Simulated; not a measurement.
# The gap of ZrSe2 (P-3m1): a ladder of methods and an error budget, part 2 of 3

Aim: a best estimate of the quasiparticle gap of ZrSe2 (P-3m1), with each correction and its cost laid out.

Density functionals, hybrids, G0W0, plane waves, PAW. Known limits of the many-body steps: not at the basis limit; no spin-orbit coupling; coarse k mesh.

So far. Step 5 (HSE06): The gap stands +0.64 eV against PBE. Step 6 (PBE0): The gap stands +1.29 eV against PBE.

In doubt: masses and optical values from hybrid runs of this build are listed as unsure (step 12), which bears on the screening that GW takes from such a start.

### 7. Dielectric tensor

ε∞ sets how strongly the crystal screens. Perturbation theory gives it with local fields and without a sum over empty bands.

This step: dielectric response by perturbation theory, PBE, plane waves, PAW; PAW set soft_1.

The input, input.yaml:

```yaml
crystal:
  lattice:
    - [3.766, 0.0, 0.0]
    - [-1.883, 3.261452, 0.0]
    - [0.0, 0.0, 6.15]
  atoms:
    - { symbol: Zr, position: [0.0, 0.0, 0.0] }
    - { symbol: Se, position: [0.6666666667, 0.3333333333, 0.7419461872] }
    - { symbol: Se, position: [0.3333333333, 0.6666666667, 0.2580538128] }
kpoints:
  mp_grid: { grid: [6, 6, 4] }
hamiltonian:
  xc: pbe
  pseudopotentials: { kind: paw, paw: { folder: soft_1 } }
scf:
  occupations: { method: fixed }
dielectric: {}
```

Command:

```
$ dft run input.yaml --threads 3 --pin off --max-ram 92160MiB --backend cuda --events-out ev --progress --plain --runs-dir out --devices 1 --max-vram 13GiB
```

Numbers of over 12 decimals in the logs are rounded to 6 here.

The log of the run:

```text
GPUs: using 1 of 1 available (devices: 1).
[...]
GPU FFT provider: cuFFT
GPU libraries: cuBLAS 13.8.2, cuFFT 12.4.0, cuSOLVER 12.3.4
Crystal: 3 atoms, lattice volume = 75.538 Å³
Basis set: ecut = 420 eV, 1473 PW (Γ), exchange–correlation on 54×54×90 points (8 copies of the dense FFT grid, shifted against one another)
Bands: 27, of which v1, the nominal top of the filled ones, is band 22 counted from 1 (21 counted from 0)
Symmetry: 12 space group operations
k-points: 47 of 144 (irreducible under 2 space group operations, time reversal used)
[...]
GPU buffer pool allocated for 32805 grid points (all kernels)
[...]
SCF iter   1: F=—  HF=-15129.164941 eV  |F-HF|=—  |Δ(HF+E_count)|=         —  Δρ=8.52e-2  dr2=2.20e1  ethr=3.10e-3  ⟨swp⟩=4.4  Hψ=4568  notcnv=0  defer=106
[...]
SCF iter  12: F=-15126.060730 eV  HF=-15126.060730 eV  |F-HF|=3.27e-11  |Δ(HF+E_count)|=  6.29e-10  Δρ=2.12e-7  dr2=3.19e-11  ethr=1.00e-12  ⟨swp⟩=9.2  Hψ=5104  notcnv=0
SCF 1 converged in 12 iterations: F = -15126.060730 eV  dr2 = 3.19e-11
[...]
the response reads at least the filled bands of the reference SCF and the lowest empty band at each k-point, and that SCF's band table does not vouch for those bands. The notice of the band table in this run's record says why
[...]
SCF converged after 12 iterations
Free energy (F): -15126.060730 eV
[...]
Internal energy: -15126.060730 eV  (E = F + TS)
E sigma→0 (E₀):  -15126.060730 eV
Fermi energy:    8.837190 eV
[...]
--- Band table (eV; the first three rows and the last of 47) ---
  k-point 0: bands = [... 18 lower, 6.1827, 8.8047, 8.8047, 8.8372, 9.8655, 9.8655, 10.2249, 12.9710, ... 1 higher]
  k-point 1: bands = [... 18 lower, 6.2120, 7.7274, 8.6989, 8.6989, 9.8501, 9.8501, 10.5618, 13.1923, ... 1 higher]
  k-point 2: bands = [... 18 lower, 6.2428, 6.5615, 8.5971, 8.5971, 9.8340, 9.8340, 10.6771, 13.4271, ... 1 higher]
  k-point 46: bands = [... 18 lower, 6.1197, 6.3844, 6.5635, 7.0886, 10.1312, 10.9567, 11.5919, 12.8620, ... 1 higher]
--- Dielectric response (ions clamped): 3 representative field directions + reference, inside a basis on a mesh of 1568 k-points (Σ response iterations 18) ---
  ε∞ (high-frequency dielectric tensor):
       16.500890    -0.000000     0.000000
        0.000000    16.500890     0.000000
        0.000000     0.000000     8.218763
  Born effective charges Z* (e; rows j = field, columns β = displacement):
    site 0:
         7.56186    0.00000    0.00000
         0.00000    7.56186    0.00000
         0.00000    0.00000    2.04539
    site 1:
        -3.78093   -0.00000   -0.00000
        -0.00000   -3.78093   -0.00000
        -0.00000   -0.00000   -1.02269
    site 2:
        -3.78093   -0.00000   -0.00000
        -0.00000   -3.78093   -0.00000
        -0.00000   -0.00000   -1.02269
  Z* charge neutrality: 5.452e-3 e pre-enforcement
  solved inside a basis spanned on kpoints, on 14×14×8 k-points, which do not settle them: ε∞ is read to err by 1.3e-1, Z* by 9.3e-2 e (field_mesh: kpoints solves on kpoints); Z* is corrected for what the basis lacks
```

It took 2.1 min on 1 × NVIDIA H100 80GB HBM3 (shared by 6 runs) with 3 threads of AMD EPYC 7R13 (Zen 3), shared host; peak memory 4.6 GiB.

Numbers from this step:

| Quantity | Value |
| --- | --- |
| stated error of ε∞ | 0.13 |

One over ε∞ averages 0.08, well under the quarter of exact exchange in PBE0, which by this rule of thumb may open the gap too far, though a start with so narrow a gap overstates ε∞.

High-frequency dielectric tensor:

```
16.50  0.00  0.00
 0.00 16.50  0.00
 0.00  0.00  8.22
```

### 8. G0W0, 6×6×4 mesh, 79 empty bands, screening to 60 eV, PAW set soft_1 files

G0W0 replaces the xc potential by the self-energy, built once from these orbitals. Only a window of levels is corrected, while the sums run over the empty bands that the input names. This step takes PAW set soft_1 files.

This step: G0W0 on PBE, plane waves, PAW; PAW set soft_1.

Changes to input.yaml since step 7:

```diff
@@ -16,2 +16,7 @@
   occupations: { method: fixed }
-dielectric: {}
+gw:
+  n_empty_bands: 79
+  ecut_chi: 60
+  qp_bands: [v2, c2]
+  qp_kpoints: band_edges
+  screening: { model: contour_deformation }
```

The log of the run:

```text
GPUs: using 1 of 1 available (devices: 1).
[...]
GPU FFT provider: cuFFT
GPU libraries: cuBLAS 13.8.2, cuFFT 12.4.0, cuSOLVER 12.3.4
Crystal: 3 atoms, lattice volume = 75.538 Å³
Basis set: ecut = 420 eV, 1473 PW (Γ)
Bands: 27, of which v1, the nominal top of the filled ones, is band 22 counted from 1 (21 counted from 0)
Symmetry: 12 space group operations
[...]
k-points: 24 of 144
[...]
1    24      9.8502   -10.5432    -4.7352   -15.9272  0.7220    10.5167    10.4989  root
[...]
23    21      6.7447   -17.8330     2.4807   -15.3171  0.7005     6.7094     6.7095  root
    23    22      6.7447   -17.8330     2.4807   -15.3171  0.7005     6.7094     6.7095  root
    23    23     10.6513   -10.1284    -5.4355   -16.2092  0.7023    11.3180    11.2966  root
    23    24     10.9213   -10.1288    -5.1900   -15.9232  0.7000    11.5417    11.5257  root
[key lines of the parts left out:]
SCF converged after 10 iterations
Free energy (F): -15126.060735 eV
Fermi energy:    8.837168 eV
```

Elapsed: 22 s, on 1 × NVIDIA H100 80GB HBM3 (shared by 6 runs) with 3 threads; peak memory 1.1 GiB.

This step gave:

```yaml
bands_summed: 101
rpa_eps_infinity_on_this_mesh_eigenvalues: 8.196, 23.38, 23.38
plane_waves_in_the_screening_matrix: 85
g0w0_gap_on_the_mesh: 0.7442 eV
k_of_the_valence_top: 0, 0, 0
k_of_the_conduction_bottom: 0, -0.5, -0.5
starting_gap_on_the_mesh: 0.1989 eV
least_direct_g0w0_gap_on_the_computed_points: 1.727 eV
```

The gap on the mesh goes from 0.20 eV to 0.74 eV, a correction of +0.55 eV. Between the two edge states, bare exchange in place of the xc potential would open the gap by 6.30 eV, and correlation takes back 5.76 eV.

### 9. G0W0, 6×6×4 mesh, 225 empty bands, screening to 120 eV, PAW set soft_1 files

Another rung: the empty bands reach about as high as the screening cutoff, so the two stay in balance.

Changes to input.yaml since step 8:

```diff
@@ -17,4 +17,4 @@
 gw:
-  n_empty_bands: 79
-  ecut_chi: 60
+  n_empty_bands: 225
+  ecut_chi: 120
   qp_bands: [v2, c2]
```

The log of the run:

```text
GPUs: using 1 of 1 available (devices: 1).
[...]
GPU FFT provider: cuFFT
GPU libraries: cuBLAS 13.8.2, cuFFT 12.4.0, cuSOLVER 12.3.4
Crystal: 3 atoms, lattice volume = 75.538 Å³
Basis set: ecut = 420 eV, 1473 PW (Γ)
Bands: 27, of which v1, the nominal top of the filled ones, is band 22 counted from 1 (21 counted from 0)
Symmetry: 12 space group operations
[...]
k-points: 24 of 144
[...]
1    24      9.8502   -10.5432    -5.0118   -15.9272  0.7172    10.2275    10.2223  root
[...]
23    21      6.7447   -17.8330     2.1512   -15.3171  0.6965     6.3753     6.3800  root
    23    22      6.7447   -17.8330     2.1512   -15.3171  0.6965     6.3753     6.3800  root
    23    23     10.6513   -10.1284    -5.7108   -16.2092  0.6977    11.0277    11.0213  root
    23    24     10.9213   -10.1288    -5.4767   -15.9232  0.6942    11.2434    11.2390  root
[key lines of the parts left out:]
SCF converged after 10 iterations
Free energy (F): -15126.060735 eV
Fermi energy:    8.837168 eV
```

Wall time 36 s (1 × NVIDIA H100 80GB HBM3 (shared by 6 runs) with 3 threads); peak memory 1.4 GiB.

Numbers from this step:

* bands summed: 247
* RPA ε∞ on this mesh (eigenvalues): 8.177, 23.31, 23.31
* plane waves in the screening matrix: 233
* G0W0 gap on the mesh: 0.8888 eV
* k of the valence top: 0, 0, 0
* k of the conduction bottom: 0, -0.5, -0.5
* starting gap on the mesh: 0.1989 eV
* least direct G0W0 gap on the computed points: 1.847 eV

Against the run with 6×6×4 mesh, 79 empty bands, screening to 60 eV, PAW set soft_1 files, the gap moves by +0.14 eV.

### 10. G0W0, 6×6×4 mesh, 485 empty bands, screening to 200 eV, PAW set soft_1 files

Changes to input.yaml since step 9:

```diff
@@ -17,4 +17,4 @@
 gw:
-  n_empty_bands: 225
-  ecut_chi: 120
+  n_empty_bands: 485
+  ecut_chi: 200.0
   qp_bands: [v2, c2]
```

The log of the run:

```text
GPUs: using 1 of 1 available (devices: 1).
[...]
GPU FFT provider: cuFFT
GPU libraries: cuBLAS 13.8.2, cuFFT 12.4.0, cuSOLVER 12.3.4
Crystal: 3 atoms, lattice volume = 75.538 Å³
Basis set: ecut = 420 eV, 1473 PW (Γ)
Bands: 27, of which v1, the nominal top of the filled ones, is band 22 counted from 1 (21 counted from 0)
Symmetry: 12 space group operations
[...]
k-points: 24 of 144
[...]
GPU buffer pool allocated for 32805 grid points (all kernels)
[...]
SCF iter   1: F=—  HF=-15129.163883 eV  |F-HF|=—  |Δ(HF+E_count)|=         —  Δρ=8.51e-2  dr2=2.20e1  ethr=3.10e-3  ⟨swp⟩=4.5  Hψ=2233  notcnv=0  defer=55
[...]
SCF iter  10: F=-15126.060735 eV  HF=-15126.060735 eV  |F-HF|=8.86e-9  |Δ(HF+E_count)|=   2.20e-7  Δρ=6.16e-6  dr2=5.11e-8  ethr=2.27e-10  ⟨swp⟩=9.4  Hψ=2122  notcnv=0
SCF 1 converged in 10 iterations: F = -15126.060735 eV  dr2 = 5.11e-8
[...]
G₀W₀ screening: q 1/24
[... further progress lines ...]
SCF converged after 10 iterations
Free energy (F): -15126.060735 eV
[...]
Internal energy: -15126.060735 eV  (E = F + TS)
E sigma→0 (E₀):  -15126.060735 eV
Fermi energy:    8.837168 eV
[...]
--- Band table (eV; the first three rows and the last of 24) ---
  k-point 0: bands = [... 18 lower, 6.1827, 8.8047, 8.8047, 8.8372, 9.8656, 9.8656, 10.2250, 12.9710, ... 1 higher]
  k-point 1: bands = [... 18 lower, 6.2120, 7.7274, 8.6989, 8.6989, 9.8502, 9.8502, 10.5619, 13.1924, ... 1 higher]
  k-point 2: bands = [... 18 lower, 6.2429, 6.5615, 8.5971, 8.5971, 9.8341, 9.8341, 10.6772, 13.4271, ... 1 higher]
  k-point 23: bands = [... 18 lower, 5.4612, 6.3041, 6.7447, 6.7447, 10.6513, 10.9213, 10.9213, 13.7282, ... 1 higher]
[...]
0    21      8.8047   -17.5091     1.1161   -15.7767  0.7408     8.1771     8.1884  root
     0    22      8.8372   -17.4263     1.1775   -15.6339  0.7382     8.2111     8.2222  root
     0    23      9.8656   -10.5772    -5.1490   -15.9743  0.7146    10.1155    10.1137  root
     0    24      9.8656   -10.5772    -5.1490   -15.9743  0.7146    10.1155    10.1137  root
     1    21      8.6989   -17.4485     1.1680   -15.6628  0.7401     8.0682     8.0811  root
     1    22      8.6989   -17.4485     1.1680   -15.6628  0.7401     8.0682     8.0811  root
     1    23      9.8502   -10.5432    -5.1386   -15.9272  0.7153    10.0976    10.0955  root
     1    24      9.8502   -10.5432    -5.1386   -15.9272  0.7153    10.0976    10.0955  root
     2    21      8.5971   -17.4027     1.2248   -15.5568  0.7374     7.9631     7.9760  root
     2    22      8.5971   -17.4027     1.2248   -15.5568  0.7374     7.9631     7.9760  root
     2    23      9.8341   -10.5077    -5.1272   -15.8786  0.7160    10.0793    10.0777  root
     2    24      9.8341   -10.5077    -5.1272   -15.8786  0.7160    10.0793    10.0777  root
     3    21      8.0793   -16.8456     1.0169   -15.2924  0.7300     7.5333     7.5430  root
     3    22      8.5889   -17.4092     1.2893   -15.5180  0.7335     7.9755     7.9870  root
     3    23      9.7930   -10.3455    -4.8917   -15.4201  0.7185     9.9770     9.9759  root
     3    24     10.5836   -11.0175    -5.2224   -16.4069  0.6996    10.7517    10.7506  root
     4    21      8.1517   -16.8091     0.9294   -15.3514  0.7314     7.6145     7.6234  root
     4    22      8.2334   -17.0356     1.2972   -15.1521  0.7289     7.6347     7.6470  root
     4    23      9.7820   -10.3839    -4.8797   -15.4448  0.7189     9.9642     9.9632  root
     4    24     10.6117   -11.1508    -5.1561   -16.4602  0.6995    10.7661    10.7651  root
     6    21      7.9158   -16.7969     1.1598   -15.0846  0.7267     7.3520     7.3634  root
     6    22      7.9767   -16.8197     1.3906   -14.8523  0.7232     7.3861     7.3999  root
     6    23      9.8061   -10.3804    -4.8622   -15.4200  0.7200     9.9846     9.9834  root
     6    24     10.5800   -10.9960    -5.2803   -16.4533  0.6986    10.7582    10.7570  root
[...]
20    21      6.5635   -17.5311     2.1561   -14.8244  0.6927     5.9994     6.0128  root
    20    22      7.0886   -17.1666     2.0247   -14.5273  0.7059     6.4558     6.4741  root
    20    23     10.1313   -10.7763    -4.7609   -15.6459  0.7108    10.2405    10.2401  root
    20    24     10.9568   -10.3682    -5.6829   -16.2639  0.6932    11.1714    11.1696  root
    23    21      6.7447   -17.8330     2.0069   -15.3171  0.6961     6.2257     6.2357  root
    23    22      6.7447   -17.8330     2.0069   -15.3171  0.6961     6.2257     6.2357  root
    23    23     10.6513   -10.1284    -5.8380   -16.2092  0.6966    10.8968    10.8942  root
    23    24     10.9213   -10.1288    -5.6092   -15.9232  0.6920    11.1078    11.1065  root
```

Wall time 65 s (1 × NVIDIA H100 80GB HBM3 (shared by 6 runs) with 3 threads); peak memory 2.4 GiB; 2 min of CPU time.

Numbers from this step:

| Item | Value |
| --- | --- |
| bands summed | 507 |
| RPA ε∞ on this mesh (eigenvalues) | 8.175, 23.29, 23.29 |
| plane waves in the screening matrix | 525 |
| q-points in the mesh | 144 |
| G0W0 gap on the mesh | 0.9461 eV |
| k of the valence top | 0, 0, 0 |
| k of the conduction bottom | 0, -0.5, -0.5 |
| starting gap on the mesh | 0.1989 eV |
| Z at the valence top | 0.7382 |
| Z at the conduction bottom | 0.7327 |
| least direct G0W0 gap on the computed points | 1.891 eV |

Against the run with 6×6×4 mesh, 225 empty bands, screening to 120 eV, PAW set soft_1 files, the gap moves by +0.06 eV.

Limits: finite bands, cutoff and mesh; no spin-orbit coupling; coarse k mesh. v1 is the top filled band, c1 the lowest empty one. The levels before and after the correction (eV, zero at the valence-band top of each column):

|  | conduction bottom | valence top |
| --- | --- | --- |
| Kohn-Sham | 0.20 | 0.00 |
| G0W0 | 0.95 | 0.00 |

|  | level | occupation | energy (eV) |
| --- | --- | --- | --- |
| Kohn-Sham | Γ v2 | 2 | -0.032 |
| Kohn-Sham | Γ v1 | 2 | 0.000 |
| Kohn-Sham | Γ c1-c2 | 0 | 1.028 |
| Kohn-Sham | (0 -0.5 -0.5) v2 | 2 | -1.010 |
| Kohn-Sham | (0 -0.5 -0.5) v1 | 2 | -0.999 |
| Kohn-Sham | (0 -0.5 -0.5) c1 | 0 | 0.199 |
| Kohn-Sham | (0 -0.5 -0.5) c2 | 0 | 2.544 |
| G0W0 | Γ v2 | 2 | -0.034 |
| G0W0 | Γ v1 | 2 | 0.000 |
| G0W0 | Γ c1-c2 | 0 | 1.891 |
| G0W0 | (0 -0.5 -0.5) v2 | 2 | -1.037 |
| G0W0 | (0 -0.5 -0.5) v1 | 2 | -1.045 |
| G0W0 | (0 -0.5 -0.5) c1 | 0 | 0.946 |
| G0W0 | (0 -0.5 -0.5) c2 | 0 | 3.461 |

How the two edges are built up, in eV (the quasiparticle level is the starting level plus Σx plus Σc less Vxc):

| run | edge | start | Σx | Σc | Vxc | Z | QP |
| --- | --- | --- | --- | --- | --- | --- | --- |
| 101 bands | valence top | 8.84 | -17.43 | 1.75 | -15.63 | 0.74 | 8.79 |
| 101 bands | conduction bottom | 9.04 | -9.92 | -4.01 | -14.43 | 0.74 | 9.54 |
| 247 bands | valence top | 8.84 | -17.43 | 1.35 | -15.63 | 0.74 | 8.39 |
| 247 bands | conduction bottom | 9.04 | -9.92 | -4.26 | -14.43 | 0.73 | 9.28 |
| 507 bands | valence top | 8.84 | -17.43 | 1.18 | -15.63 | 0.74 | 8.22 |
| 507 bands | conduction bottom | 9.04 | -9.92 | -4.38 | -14.43 | 0.73 | 9.17 |

### 11. G0W0@PBE, 6×6×2 mesh, 225 empty bands, screening to 120 eV, PAW set soft_1 files

A second mesh at equal bands and cutoff isolates the sampling error. Bands and cutoff differ from the step before, so it is read against an earlier run that matches them.

Changes to input.yaml since step 10:

```diff
@@ -10,3 +10,3 @@
 kpoints:
-  mp_grid: { grid: [6, 6, 4] }
+  mp_grid: { grid: [6, 6, 2] }
 hamiltonian:
@@ -17,4 +17,4 @@
 gw:
-  n_empty_bands: 485
-  ecut_chi: 200.0
+  n_empty_bands: 225
+  ecut_chi: 120
   qp_bands: [v2, c2]
```

The log of the run:

```text
GPUs: using 1 of 1 available (devices: 1).
[...]
GPU FFT provider: cuFFT
GPU libraries: cuBLAS 13.8.2, cuFFT 12.4.0, cuSOLVER 12.3.4
Crystal: 3 atoms, lattice volume = 75.538 Å³
Basis set: ecut = 420 eV, 1473 PW (Γ)
Bands: 27, of which v1, the nominal top of the filled ones, is band 22 counted from 1 (21 counted from 0)
Symmetry: 12 space group operations
[...]
k-points: 14 of 72
[...]
1    24      9.8313   -10.5390    -4.9773   -15.8803  0.7167    10.2002    10.1952  root
[...]
13    21      6.7472   -17.8885     2.2073   -15.3183  0.6967     6.3786     6.3844  root
    13    22      6.7472   -17.8885     2.2073   -15.3183  0.6967     6.3786     6.3844  root
    13    23     10.6486   -10.1337    -5.7081   -16.2089  0.6976    11.0221    11.0157  root
    13    24     10.9204   -10.0889    -5.5233   -15.9258  0.6923    11.2380    11.2340  root
[key lines of the parts left out:]
SCF converged after 10 iterations
Free energy (F): -15126.050232 eV
Fermi energy:    8.841525 eV
```

Wall time 22 s (1 × NVIDIA H100 80GB HBM3 (shared by 6 runs) with 3 threads); peak memory 1.3 GiB.

This step gave:

| Quantity | Value |
| --- | --- |
| bands summed | 247 |
| RPA ε∞ on this mesh (eigenvalues) | 9.190, 23.77, 23.77 |
| plane waves in the screening matrix | 233 |
| G0W0 gap on the mesh | 0.8805 eV |
| k of the valence top | 0, 0, 0 |
| k of the conduction bottom | 0, -0.5, -0.5 |
| starting gap on the mesh | 0.1932 eV |
| least direct G0W0 gap on the computed points | 1.835 eV |

Against the run with 6×6×4 mesh, 225 empty bands, screening to 120 eV, PAW set soft_1 files, the gap moves by −0.008 eV.

### 12. G0W0@HSE06, 6×6×4 mesh, 225 empty bands, screening to 120 eV, PAW set soft_1 files

The same correction from a different start measures what one shot leaves open.

This step: G0W0 on HSE06, plane waves, PAW; PAW set soft_1.

Changes to input.yaml since step 11:

```diff
@@ -10,5 +10,5 @@
 kpoints:
-  mp_grid: { grid: [6, 6, 2] }
+  mp_grid: { grid: [6, 6, 4] }
 hamiltonian:
-  xc: pbe
+  xc: hse06
   pseudopotentials: { kind: paw, paw: { folder: soft_1 } }
```

The log of the run:

```text
GPUs: using 1 of 1 available (devices: 1).
[...]
GPU FFT provider: cuFFT
GPU libraries: cuBLAS 13.8.2, cuFFT 12.4.0, cuSOLVER 12.3.4
Crystal: 3 atoms, lattice volume = 75.538 Å³
Basis set: ecut = 420 eV, 1473 PW (Γ)
Bands: 27, of which v1, the nominal top of the filled ones, is band 22 counted from 1 (21 counted from 0)
Symmetry: 12 space group operations
[...]
k-points: 24 of 144
[...]
1    23     10.1750   -10.1002    -4.8221   -15.0086  0.7562    10.2615    10.2613  root
     1    24     10.1750   -10.1002    -4.8221   -15.0086  0.7562    10.2615    10.2613  root
[...]
23    21      6.0906   -17.8366     1.9526   -15.8498  0.7372     6.0563     6.0564  root
    23    22      6.0906   -17.8366     1.9526   -15.8498  0.7372     6.0563     6.0564  root
    23    23     11.0954    -9.7174    -5.3979   -15.1287  0.7399    11.1087    11.1087  root
    23    24     11.3735    -9.7183    -5.1770   -14.8935  0.7383    11.3718    11.3718  root
[key lines of the parts left out:]
Free energy (F): -15131.676003 eV
Fermi energy:    8.414684 eV
```

The job ended after 97 s (1 × NVIDIA H100 80GB HBM3 (shared by 6 runs) with 3 threads; peak memory 1.9 GiB; 2.3 min of CPU time).

Numbers from this step:

```yaml
bands_summed: 247
rpa_eps_infinity_on_this_mesh_eigenvalues: 5.753, 12.28, 12.28
plane_waves_in_the_screening_matrix: 233
g0w0_gap_on_the_mesh: 1.074 eV
k_of_the_valence_top: 0, 0, 0
k_of_the_conduction_bottom: 0, -0.5, -0.5
starting_gap_on_the_mesh: 0.8447 eV
least_direct_g0w0_gap_on_the_computed_points: 2.031 eV
```

Against the run with 6×6×4 mesh, 225 empty bands, screening to 120 eV, PAW set soft_1 files on PBE, the gap moves by +0.19 eV, while the start moved by +0.65 eV.

(Part 2 of 3 ends here.)

[Paths, hosts, dates, memory and timing lines, banners, echoed tables and standing remarks are left out of the program output.]

[Logs are printed without paths, hosts, clocks, repeated set-up lines and the standing remarks that a program may print on its own settings, such as how far it seeks lower states.]

[Runs of the session that timed out or met a known fault of the program may be left out.]

[Cells called generated may have been cut or substituted from an entry of the Crystallography Open Database or the Materials Project.]

[Hosts, paths, dates, database ids (printed as entryN), source tags and the programs' standing remarks are cut or masked in the printed files.]
